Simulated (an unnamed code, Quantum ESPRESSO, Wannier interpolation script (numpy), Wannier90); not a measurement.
# MoP: intrinsic spin Hall effect, part 3 of 3

Aim: the intrinsic spin Hall conductivity of MoP and its change with filling.

Quantum ESPRESSO and Wannier90; PBEsol, plane waves, spinors with spin–orbit coupling; Wannier interpolation.

So far. Step 8 (Berry-phase sums): The model follows the run's bands within 1.5 eV of the Fermi energy to 17 meV r.m.s. and 68 meV at worst, inside the 50 and 400 meV that were set as limits. Step 8 (Berry-phase sums): On the meshes from coarse to fine the spin Hall component z:xy at 300 K reads 281, 269 and 263 (hbar/e) S/cm. The last step changes it by about 2 %, so at the Fermi energy the sum has settled for this model.

### 9. Spin Hall conductivity by postw90

Level of this step: PBEsol plane-wave DFT on spinors with spin-orbit coupling, PseudoDojo norm-conserving fully relativistic potentials; Wannier interpolation, rigid bands, intrinsic parts (Wannier90).

postw90 gives one component by its own formula, as a check of size and sign.

Contents of w.win:

```
(the same file with)
berry = true
berry_task = shc
shc_method = qiao
berry_kmesh = 20 20 16
shc_alpha = 1
shc_beta = 2
shc_gamma = 3
kubo_adpt_smr = false
kubo_smr_fixed_en_width = 0.05
fermi_energy_min = 16.3139
fermi_energy_max = 18.3139
fermi_energy_step = 0.1
```

Started as:

```console
$ OMP_NUM_THREADS=1 mpirun -n 2 postw90.x w > shc.out
```

Output:

```text
[excerpt: banners, tables of k-points and intermediate centres left out]
                                    SYSTEM
                                    ------
                              Lattice Vectors (Ang)
                    a_1     3.223000   0.000000   0.000000
                    a_2    -1.611500   2.791200   0.000000
                    a_3     0.000000   0.000000   3.191000
                   Unit Cell Volume:      28.70635  (Ang^3)
                        Reciprocal-Space Vectors (Ang^-1)
                    b_1     1.949483   1.125535  -0.000000
                    b_2     0.000000   2.251070   0.000000
                    b_3     0.000000  -0.000000   1.969033
 *----------------------------------------------------------------------------*
 |   Site       Fractional Coordinate          Cartesian Coordinate (Ang)     |
 +----------------------------------------------------------------------------+
 | mo   1   0.00000   0.00000   0.00000   |    0.00000   0.00000   0.00000    |
 | p    1   0.33333   0.66667   0.50000   |   -0.00000   1.86080   1.59550    |
 *----------------------------------------------------------------------------*
 *-------------------------------- POSTW90 -----------------------------------*
 |  Number of Wannier Functions               :                26             |
 |  Number of electrons per state             :                 1             |
 |  Scissor shift applied to conduction bands :             0.000             |
 |  Number of valence bands                   :       not defined             |
 |  Fermi energy     :      21 steps from   16.314 to   18.314 eV             |
 |  Output verbosity (1=low, 5=high)          :                 1             |
 |  Timing Level (1=low, 5=high)              :                 1             |
[... cut ...]
 +----------------------------------------------------------------------------+
 | Completeness relation is fully satisfied [Eq. (B1), PRB 56, 12847 (1997)]  |
 +----------------------------------------------------------------------------+
 |                  b_k Vectors (Ang^-1) and Weights (Ang^2)                  |
 |                  ----------------------------------------                  |
 |            No.         b_k(x)      b_k(y)      b_k(z)        w_b           |
 |            ---        --------------------------------     --------        |
 +----------------------------------------------------------------------------+
 |                           b_k Directions (Ang^-1)                          |
 |                           -----------------------                          |
 |            No.           x           y           z                         |
 |            ---        --------------------------------                     |
 +----------------------------------------------------------------------------+
 Reading restart information from file w.chk :
 written on   at 21:19:44 ... done
 Reading overlaps from w.mmn in get_AA_R
 Reading spin matrices from w.spn in get_SS_R : Created
 Reading spin matrices from w.spn in get_SHC_R : Created
 Reading overlaps from w.mmn in get_SHC_R
 Properties calculated in module  b e r r y
   * Spin Hall Conductivity
     Qiao's SHC (Phys.Rev.B 98.214402)
     Fermi energy scan
 Calculation started
   k-points       wall      diff
 Interpolation grid: 20 20 16
 Using fixed smearing
       fixed smearing width    0.050 eV
 Output data files related to Spin Hall conductivity:
   * w-shc-fermiscan.dat
 All done: postw90 exiting
```

T = 0 K, mesh [20, 20, 16]. Spin Hall conductivity, z:xy against shift of the Fermi energy, zero at the Fermi energy typed for the model:

| shift of the Fermi energy (eV) | spin Hall conductivity, z:xy ((hbar/e) S/cm) |
| --- | --- |
| -1.000 | 122 |
| -0.900 | 4.8 |
| -0.800 | -1049 |
| -0.700 | -1352 |
| -0.600 | -943 |
| -0.500 | -865 |
| -0.400 | -965 |
| -0.300 | 95.1 |
| -0.200 | 66.2 |
| -0.100 | 48.5 |
| 0.000 | 13.3 |
| 0.100 | 92.8 |
| 0.200 | 163 |
| 0.300 | 137 |
| 0.400 | 145 |
| 0.500 | 14.2 |
| 0.600 | 1.8 |
| 0.700 | -30.6 |
| 0.800 | -128 |
| 0.900 | -103 |
| 1.000 | -292 |

The scan is centred on the Fermi energy typed for the model. At zero temperature and on this coarse mesh it is a rough check: at zero shift it gives 13.3, and the dense sum at 300 K gave 263 for this component, at a Fermi energy moved by -36 meV. The two also damp close pairs of states differently (0.05 and 0.02 eV), which matters where spin–orbit splittings are that small.

### 10. Size in conductance quanta

The volume an atom is 14.35 Å³, and its cube root, d = 2.43 Å, serves as a length scale. One conductance quantum over that length gives (e²/h)/d = 3.874×10⁻⁵ S / 2.43×10⁻⁸ cm = 1594 S/cm. The computed 263 (ħ/e) × S/cm is 0.16 of that. For a sample with a resistivity of 50 μΩ cm (σ = 2×10⁴ S/cm, a value assumed for the example) the spin Hall angle, θ = (2e/ħ) σ_s/σ, would be 2 × 263/20000 = 2.6 %; authors who leave out the factor 2 quote half of that.

### 11. What came out

```yaml
spin_hall_conductivity_z_xy_spin_current_field_at_300_k: 263 (hbar/e) S/cm
orbital_hall_conductivity_z_xy_at_300_k_atom_centred_l_of_all_projected_shells: 2088 (hbar/e) S/cm
wannier_functions: 26, miss along the path 17 meV r.m.s. near the Fermi energy
```

The spin Hall conductivity z:xy is 263 (hbar/e) S/cm. Within ±1.0 eV this spin Hall component is largest in size, about 373, with the Fermi energy shifted by 0.30 eV; away from zero shift the mesh wasn't checked. The curvature on the map reaches about 13 Å². Only the intrinsic part is computed; wherever there are carriers, scattering adds side-jump and skew parts of either sign.

[Logs and program files are shortened in this print: banners, set-up blocks, solver, clock and traceback lines can be left out without a mark of their own.]

[Logs are printed without paths, hosts, clocks, repeated set-up lines and the standing remarks that a program may print on its own settings, such as how far it seeks lower states.]

[Hosts, paths, dates, database ids (printed as entryN), source tags and the programs' standing remarks are cut or masked in the printed files.]

[Where a cell is said to come from a database of computed structures, the database is the Materials Project.]

[Lattice constants of own cells that a recipe calls measured were typed without a cited source.]

[This study's Quantum ESPRESSO runs used version 7.5.]
